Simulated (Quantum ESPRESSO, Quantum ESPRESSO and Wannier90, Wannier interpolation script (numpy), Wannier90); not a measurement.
# Si2W: intrinsic spin Hall effect

Wanted: a Wannier model of Si2W with spin–orbit coupling and its spin Hall conductivity.

Calculated with Quantum ESPRESSO and Wannier90; PBE, plane waves, spinors with spin–orbit coupling; Wannier interpolation.

### Step 1. The structure

Symmetry: I4/mmm, No. 139, tetragonal system. The conventional cell has a = 3.214 Å, b = 3.214 Å, c = 7.830 Å, α = 90.00°, β = 90.00°, γ = 90.00°. Nearest to Si lie 5 Si at 2.59 to 2.63 Å and 5 W at 2.62 Å. Nearest to W lie 10 Si at 2.62 Å. Farther neighbours are not listed.

The cell is taken from the Crystallography Open Database. 

### Step 2. SCF on spinors

A spin Hall current needs spin–orbit coupling here, so the states are spinors from the start. The run fixes the density and the energy scale for the windows of the Wannier step.

Contents of scf.in:

```
&control
  calculation = 'scf', prefix = 'w', outdir = './tmp', pseudo_dir = './pseudo'
/
&system
  ibrav = 0, nat = 3, ntyp = 2
  ecutwfc = 63
  occupations = 'smearing', smearing = 'fd', degauss = 0.003675
  nbnd = 45
  noncolin = .true., lspinorb = .true.
/
&electrons
  conv_thr = 1e-09, mixing_beta = 0.4, mixing_mode = 'plain', electron_maxstep = 100
/
CELL_PARAMETERS angstrom
 -1.60690000 1.60690000 3.91495000
 1.60690000 -1.60690000 3.91495000
 1.60690000 1.60690000 -3.91495000
ATOMIC_SPECIES
 Si 1.0 Si.upf
 W 1.0 W.upf
ATOMIC_POSITIONS crystal
 Si 0.33470000 0.33470000 0.00000000
 Si 0.66530000 0.66530000 0.00000000
 W 0.00000000 0.00000000 0.00000000
K_POINTS automatic
 9 9 9 0 0 0
```

On the command line:

```bash
$ OMP_NUM_THREADS=1 mpirun -n 8 pw.x -nk 8 -in scf.in > scf.out
```

What it wrote:

```text
[excerpt: banner, timings and solver notes left out]
Program PWSCF v.7.5 starts
     bravais-lattice index     =            0
     lattice parameter (alat)  =       8.5542  a.u.
     unit-cell volume          =     272.8730 (a.u.)^3
     number of atoms/cell      =            3
     number of atomic types    =            2
     number of electrons       =        22.00
     number of Kohn-Sham states=           45
     kinetic-energy cutoff     =      63.0000  Ry
     charge density cutoff     =     252.0000  Ry
     scf convergence threshold =      1.0E-09
     mixing beta               =       0.4000
     number of iterations used =            8  plain     mixing
     Exchange-correlation= PBE
                           (   1   4   3   4   0   0   0)
     Non magnetic calculation with spin-orbit
     celldm(1)=   8.554239  celldm(2)=   0.000000  celldm(3)=   0.000000
     celldm(4)=   0.000000  celldm(5)=   0.000000  celldm(6)=   0.000000
     crystal axes: (cart. coord. in units of alat)
               a(1) = (  -0.354982   0.354982   0.864856 )
               a(2) = (   0.354982  -0.354982   0.864856 )
               a(3) = (   0.354982   0.354982  -0.864856 )
     reciprocal axes: (cart. coord. in units 2 pi/alat)
               b(1) = ( -0.000000  1.408522  0.578131 )
               b(2) = (  1.408522 -0.000000  0.578131 )
               b(3) = (  1.408522  1.408522  0.000000 )
     PseudoPot. # 1 for Si read from file:
     ./pseudo/Si.upf
     Pseudo is Norm-conserving + core correction, Zval =  4.0
     Generated using ONCVPSP code by D. R. Hamann
     PseudoPot. # 2 for W  read from file:
     ./pseudo/W.upf
     Pseudo is Norm-conserving + core correction, Zval = 14.0
     Generated using ONCVPSP code by D. R. Hamann
     atomic species   valence    mass     pseudopotential
     Si                4.00     1.00000     Si( 1.00)
     W                14.00     1.00000     W ( 1.00)
     16 Sym. Ops., with inversion, found
   Cartesian axes
     site n.     atom                  positions (alat units)
         1        Si     tau(   1) = (  -0.0000000  -0.0000000   0.5789345  )
         2        Si     tau(   2) = (   0.0000000   0.0000000   1.1507771  )
         3        W      tau(   3) = (   0.0000000   0.0000000   0.0000000  )
     number of k points=    75  Fermi-Dirac smearing, width (Ry)=  0.0037
                       cart. coord. in units 2pi/alat
        k(    1) = (   0.0000000   0.0000000   0.0000000), wk =   0.0013717
[... cut ...]
    29.1878  29.1878  29.6413  29.6413  31.2382
          k = 0.1565 1.0955-0.0000 (  2310 PWs)   bands (ev):
   -56.9097 -56.9097 -28.3764 -28.3764 -18.6989 -18.6989 -18.6451 -18.6451
     5.5561   5.5561   6.7370   6.7370  11.1126  11.1126  13.0857  13.0857
    14.8904  14.8904  15.1578  15.1578  16.2697  16.2697  16.8602  16.8602
    18.4070  18.4070  21.1623  21.1623  21.5111  21.5111  22.8149  22.8149
    23.5367  23.5367  25.2145  25.2145  25.3178  25.3178  27.1095  27.1095
    28.8737  28.8737  29.2199  29.2199  30.3058
          k = 0.0000 0.0000 0.5139 (  2314 PWs)   bands (ev):
   -56.9138 -56.9138 -28.3606 -28.3606 -18.6649 -18.6649 -18.6028 -18.6028
     4.6693   4.6693   5.9813   5.9813  12.8943  12.8943  14.1614  14.1614
    15.4735  15.4735  15.7143  15.7143  16.4318  16.4318  16.6772  16.6772
    17.5833  17.5833  20.5007  20.5007  22.2935  22.2935  22.7110  22.7110
    24.7168  24.7168  25.0015  25.0015  25.2121  25.2121  26.2772  26.2772
    26.6593  26.6593  26.7955  26.7955  28.1726
          k =-0.0000 1.2520 0.0000 (  2298 PWs)   bands (ev):
   -56.9129 -56.9129 -28.3641 -28.3641 -18.6694 -18.6694 -18.6159 -18.6159
     5.0444   5.0444   5.9243   5.9243  12.4831  12.4831  13.7791  13.7791
    15.4712  15.4712  15.8302  15.8302  16.2781  16.2781  16.3673  16.3673
    17.8790  17.8790  21.5934  21.5934  22.0129  22.0129  22.3117  22.3117
    24.0277  24.0277  24.9098  24.9098  25.3906  25.3906  25.9362  25.9362
    26.9732  26.9732  27.3476  27.3476  29.6304
     the Fermi energy is    16.6784 ev
!    total energy              =    -168.99589091 Ry
     estimated scf accuracy    <          4.3E-10 Ry
     smearing contrib. (-TS)   =      -0.00020272 Ry
     internal energy E=F+TS    =    -168.99568819 Ry
     The total energy is F=E-TS. E is the sum of the following terms:
     one-electron contribution =     -31.49514055 Ry
     hartree contribution      =      27.58520300 Ry
     xc contribution           =     -39.80858838 Ry
     ewald contribution        =    -125.27716227 Ry
     convergence has been achieved in   8 iterations
     XML data file, charge density, pseudopotentials, collected wavefunctions
     Called by init_run:
     Called by electrons:
     Called by c_bands:
     Called by *egterg:
     Called by h_psi:
                                        0.00s GPU  (     457 calls)
     General routines
     Parallel routines
=------------------------------------------------------------------------------=
   JOB DONE.
=------------------------------------------------------------------------------=
=------------------------------------------------------------------------------=
   JOB DONE.
=------------------------------------------------------------------------------=
```

It took 69 s on 8 MPI ranks of Arm Neoverse V1, shared host; 9.2 min of CPU time.

Read from the output:

```
Fermi energy : 16.68 eV
```

The run, held to time reversal, converged; its Fermi energy lies at 16.68 eV on this program's zero.

### Step 3. Reference path

A path that lies mostly off the mesh serves as the test of the interpolation.

Contents of bands.in:

```
&control
  calculation = 'bands', prefix = 'w', outdir = './tmp', pseudo_dir = './pseudo', verbosity = 'low'
/
&system
  ibrav = 0, nat = 3, ntyp = 2
  ecutwfc = 63
  occupations = 'smearing', smearing = 'fd', degauss = 0.003675
  nbnd = 45
  noncolin = .true., lspinorb = .true.
/
&electrons
  conv_thr = 1e-09, mixing_beta = 0.4, mixing_mode = 'plain', electron_maxstep = 100, diago_full_acc = .true.
/
CELL_PARAMETERS angstrom
 -1.60690000 1.60690000 3.91495000
 1.60690000 -1.60690000 3.91495000
 1.60690000 1.60690000 -3.91495000
ATOMIC_SPECIES
 Si 1.0 Si.upf
 W 1.0 W.upf
ATOMIC_POSITIONS crystal
 Si 0.33470000 0.33470000 0.00000000
 Si 0.66530000 0.66530000 0.00000000
 W 0.00000000 0.00000000 0.00000000
K_POINTS crystal_b
6
 0.00000000 0.00000000 0.00000000 10
 0.00000000 -0.00000000 0.50000000 10
 0.25000000 0.25000000 0.25000000 10
 0.00000000 0.50000000 -0.00000000 10
 0.00000000 0.00000000 0.00000000 10
 0.50000000 0.50000000 -0.50000000 10
```

On the command line:

```bash
$ OMP_NUM_THREADS=1 mpirun -n 8 pw.x -nk 8 -in bands.in > bands.out
```

What it wrote:

```text
[excerpt: banner, timings and solver notes left out]
[banner, memory and clock lines left out]
     bravais-lattice index     =            0
     lattice parameter (alat)  =       8.5542  a.u.
     unit-cell volume          =     272.8730 (a.u.)^3
     number of atoms/cell      =            3
     number of atomic types    =            2
     number of electrons       =        22.00
     number of Kohn-Sham states=           45
     kinetic-energy cutoff     =      63.0000  Ry
     charge density cutoff     =     252.0000  Ry
     Exchange-correlation= PBE
[...]
k = 0.0000 0.0000 0.5781 (  2314 PWs)   bands (ev):
   -56.9136 -56.9136 -28.3604 -28.3604 -18.6653 -18.6653 -18.6027 -18.6027
     4.9182   4.9182   5.6982   5.6982  12.8812  12.8812  14.1343  14.1343
    15.7324  15.7324  16.0138  16.0138  16.1394  16.1394  16.3484  16.3484
    17.5846  17.5846  21.2344  21.2344  21.6081  21.6081  22.9063  22.9063
    24.6272  24.6272  25.2500  25.2500  25.4700  25.4700  26.0409  26.0409
    26.3531  26.3531  26.4825  26.4825  28.1257
     XML data file, pseudopotentials, collected wavefunctions
                                        0.00s GPU  (     612 calls)
                                        0.00s GPU  (     612 calls)
```

The job ended after 56 s (8 MPI ranks).

### Step 4. Non-self-consistent run

This interface needs every point of a uniform mesh, without symmetry, and many empty states for the outer window.

Contents of nscf.in:

```
&control
  calculation = 'nscf', prefix = 'w', outdir = './tmp', pseudo_dir = './pseudo', verbosity = 'low'
/
&system
  ibrav = 0, nat = 3, ntyp = 2
  ecutwfc = 63
  occupations = 'smearing', smearing = 'fd', degauss = 0.003675
  nbnd = 78
  noncolin = .true., lspinorb = .true.
  nosym = .true., noinv = .true.
/
&electrons
  conv_thr = 1e-09, mixing_beta = 0.4, mixing_mode = 'plain', electron_maxstep = 100, diago_full_acc = .true.
/
CELL_PARAMETERS angstrom
 -1.60690000 1.60690000 3.91495000
 1.60690000 -1.60690000 3.91495000
 1.60690000 1.60690000 -3.91495000
ATOMIC_SPECIES
 Si 1.0 Si.upf
 W 1.0 W.upf
ATOMIC_POSITIONS crystal
 Si 0.33470000 0.33470000 0.00000000
 Si 0.66530000 0.66530000 0.00000000
 W 0.00000000 0.00000000 0.00000000
K_POINTS crystal
216
 0.0000000000 0.0000000000 0.0000000000 0.00462963
 0.0000000000 0.0000000000 0.1666666667 0.00462963
 0.0000000000 0.0000000000 0.3333333333 0.00462963
 ... (the rest of the uniform mesh)
```

On the command line:

```bash
$ OMP_NUM_THREADS=1 mpirun -n 8 pw.x -nk 8 -in nscf.in > nscf.out
```

What it wrote:

```text
[excerpt: banner, timings and solver notes left out]
[banner, memory and clock lines left out]
     bravais-lattice index     =            0
     lattice parameter (alat)  =       8.5542  a.u.
     unit-cell volume          =     272.8730 (a.u.)^3
     number of atoms/cell      =            3
     number of atomic types    =            2
     number of electrons       =        22.00
     number of Kohn-Sham states=           78
     kinetic-energy cutoff     =      63.0000  Ry
     charge density cutoff     =     252.0000  Ry
[...]
Dense  grid:    18553 G-vectors     FFT dimensions: (  45,  45,  45)
     The potential is recalculated from file :
     ./tmp/w.save/charge-density
     Starting wfcs are   36 randomized atomic wfcs +   42 random wfcs
     Band Structure Calculation
     End of band structure calculation
     Number of k-points >= 100: set verbosity='high' to print the bands.
     the Fermi energy is    16.7579 ev
     (compare with:    16.6784 eV, computed in scf)
     XML data file, pseudopotentials, collected wavefunctions
                                        0.00s GPU  (    1428 calls)
                                        0.00s GPU  (    1428 calls)
```

Elapsed: 6.7 min, on 8 MPI ranks.

### Step 5. Overlaps, projections and spin matrices

Overlaps between neighbouring points give spreads and the position operator; the spin matrices serve the spin current.

Contents of pw2wan.in:

```
&inputpp
  outdir = './tmp', prefix = 'w', seedname = 'w'
  write_mmn = .true., write_amn = .true., write_spn = .true., spn_formatted = .true.
/
```

On the command line:

```bash
$ OMP_NUM_THREADS=1 mpirun -n 8 pw2wannier90.x -in pw2wan.in > pw2wannier90.out
```

What it wrote:

```text
[excerpt: banner, timings and solver notes left out]
[banner, memory and clock lines left out]
     Reading nscf_save data
     ./tmp/w.save/
     IMPORTANT: XC functional enforced from input :
     Exchange-correlation= PBE
                           (   1   4   3   4   0   0   0)
     Any further DFT definition will be discarded
     Please, verify this is what you really want
     Reading collected, re-writing distributed wavefunctions
      Spin CASE ( non-collinear )
  Wannier mode is: standalone
  -----------------
  *** Reading nnkp
  -----------------
[...]
-0.000000   -0.000000    0.578934  1  1  1    1.000000
[... cut ...]
  *** Compute  A projections
  Number of local k points =      216
  AMN calculated
  ---------------
  *** Compute  M
  ---------------
  Number of local k points =      216
  MMN calculated
  ------------------
  *** Compute  Spin
  ------------------
  Number of local k points =      216
  SPIN calculated
  *** Orbital terms are not computed
  *** SHC terms are not computed
  ----------------
  *** Write bands
  ----------------
  *** Plot info is not printed
  *** Parity info is not printed
  ------------
  *** Stop pp
  ------------
     Internal routines:
     Internal routines:
```

Wall time 69 s (8 MPI ranks); 9.2 min of CPU time.

### Step 6. Wannier90

The subspace is chosen for smoothness across the zone with the frozen states kept; with no localisation steps the functions are the projections of the trial orbitals on that subspace.

Contents of w.win:

```
num_wann = 34
num_bands = 70
exclude_bands = 1-8
dis_win_max = 46.68
dis_froz_max = 19.68
dis_num_iter = 40
dis_conv_tol = 1e-7
dis_mix_ratio = 0.8
num_iter = 0
conv_tol = 1e-6
conv_window = 4
num_print_cycles = 50
guiding_centres = true
spinors = true
spn_formatted = true
write_u_matrices = true
begin projections
f=0.334700,0.334700,0.000000:s;p
f=0.665300,0.665300,0.000000:s;p
f=0.000000,0.000000,0.000000:s;p;d
end projections
begin unit_cell_cart
ang
 -1.60690000 1.60690000 3.91495000
 1.60690000 -1.60690000 3.91495000
 1.60690000 1.60690000 -3.91495000
end unit_cell_cart
begin atoms_frac
Si 0.33470000 0.33470000 0.00000000
Si 0.66530000 0.66530000 0.00000000
W 0.00000000 0.00000000 0.00000000
end atoms_frac
mp_grid = 6 6 6
begin kpoints
 0.0000000000 0.0000000000 0.0000000000
 0.0000000000 0.0000000000 0.1666666667
 0.0000000000 0.0000000000 0.3333333333
 ... (the rest of the uniform mesh)
end kpoints
```

On the command line:

```bash
$ OMP_NUM_THREADS=1 mpirun -n 8 wannier90.x w > wannier90.out
```

What it wrote:

```text
[excerpt: banners, tables of k-points and intermediate centres left out]
                                    SYSTEM
                                    ------
                              Lattice Vectors (Ang)
                    a_1    -1.606900   1.606900   3.914950
                    a_2     1.606900  -1.606900   3.914950
                    a_3     1.606900   1.606900  -3.914950
                   Unit Cell Volume:      40.43560  (Ang^3)
                        Reciprocal-Space Vectors (Ang^-1)
                    b_1    -0.000000   1.955064   0.802460
                    b_2     1.955064  -0.000000   0.802460
                    b_3     1.955064   1.955064  -0.000000
 *----------------------------------------------------------------------------*
 |   Site       Fractional Coordinate          Cartesian Coordinate (Ang)     |
 +----------------------------------------------------------------------------+
 | si   1   0.33470   0.33470  -0.00000   |   -0.00000   0.00000   2.62067    |
 | si   2   0.66530   0.66530  -0.00000   |    0.00000  -0.00000   5.20923    |
 | w    1   0.00000   0.00000   0.00000   |    0.00000   0.00000   0.00000    |
 *----------------------------------------------------------------------------*
                                ------------
[... cut ...]
  WF centre and spread   16  (  0.000000, -0.000000,  5.413912 )     1.45077115
  WF centre and spread   17  (  0.000000, -0.000000,  0.000000 )     3.44400065
  WF centre and spread   18  ( -0.000000,  0.000000,  0.000000 )     3.44400065
  WF centre and spread   19  ( -0.000000, -0.000000, -0.000000 )     3.46772283
  WF centre and spread   20  ( -0.000000,  0.000000, -0.000000 )     3.46772284
  WF centre and spread   21  (  0.000000,  0.000000, -0.000000 )     3.53311433
  WF centre and spread   22  (  0.000000,  0.000000,  0.000000 )     3.53311433
  WF centre and spread   23  (  0.000000,  0.000000,  0.000000 )     3.53311433
  WF centre and spread   24  (  0.000000, -0.000000,  0.000000 )     3.53311433
  WF centre and spread   25  (  0.000000,  0.000000,  0.000000 )     1.56273832
  WF centre and spread   26  (  0.000000, -0.000000,  0.000000 )     1.56273832
  WF centre and spread   27  (  0.000000,  0.000000,  0.000000 )     1.59182084
  WF centre and spread   28  (  0.000000,  0.000000, -0.000000 )     1.59182084
  WF centre and spread   29  (  0.000000,  0.000000, -0.000000 )     1.59182084
  WF centre and spread   30  (  0.000000,  0.000000, -0.000000 )     1.59182084
  WF centre and spread   31  ( -0.000000, -0.000000, -0.000000 )     1.40162874
  WF centre and spread   32  ( -0.000000,  0.000000,  0.000000 )     1.40162874
  WF centre and spread   33  ( -0.000000,  0.000000,  0.000000 )     1.59479465
  WF centre and spread   34  (  0.000000, -0.000000,  0.000000 )     1.59479465
  Sum of centres and spreads (  0.000000,  0.000000, 62.639200 )    66.03341175
         Spreads (Ang^2)       Omega I      =    35.227494748
        ================       Omega D      =     0.006658967
                               Omega OD     =    30.799257927
    Final Spread (Ang^2)       Omega Total  =    66.033411642
 Writing checkpoint file w.chk... done
 *---------------------------------------------------------------------------*
 |                               PLOTTING                                    |
 *---------------------------------------------------------------------------*
 *===========================================================================*
 *===========================================================================*
 All done: wannier90 exiting
```

Wannier90's subspace iteration was stopped at its cap, which is common practice; the check of the interpolation is the first test of the model.

Read from the output:

```
gauge-invariant spread : 35.23 Å²
diagonal spread        : 0.006659 Å²
off-diagonal spread    : 30.80 Å²
total spread           : 66.03 Å²
```

[end of part 1 of 3]

[Logs and program files are shortened in this print: banners, set-up blocks, solver, clock and traceback lines can be left out without a mark of their own.]

[Logs are printed without paths, hosts, clocks, repeated set-up lines and the standing remarks that a program may print on its own settings, such as how far it seeks lower states.]

[Hosts, paths, dates, database ids (printed as entryN), source tags and the programs' standing remarks are cut or masked in the printed files.]

[Where a cell is said to come from a database of computed structures, the database is the Materials Project.]

[Lattice constants of own cells that a recipe calls measured were typed without a cited source.]
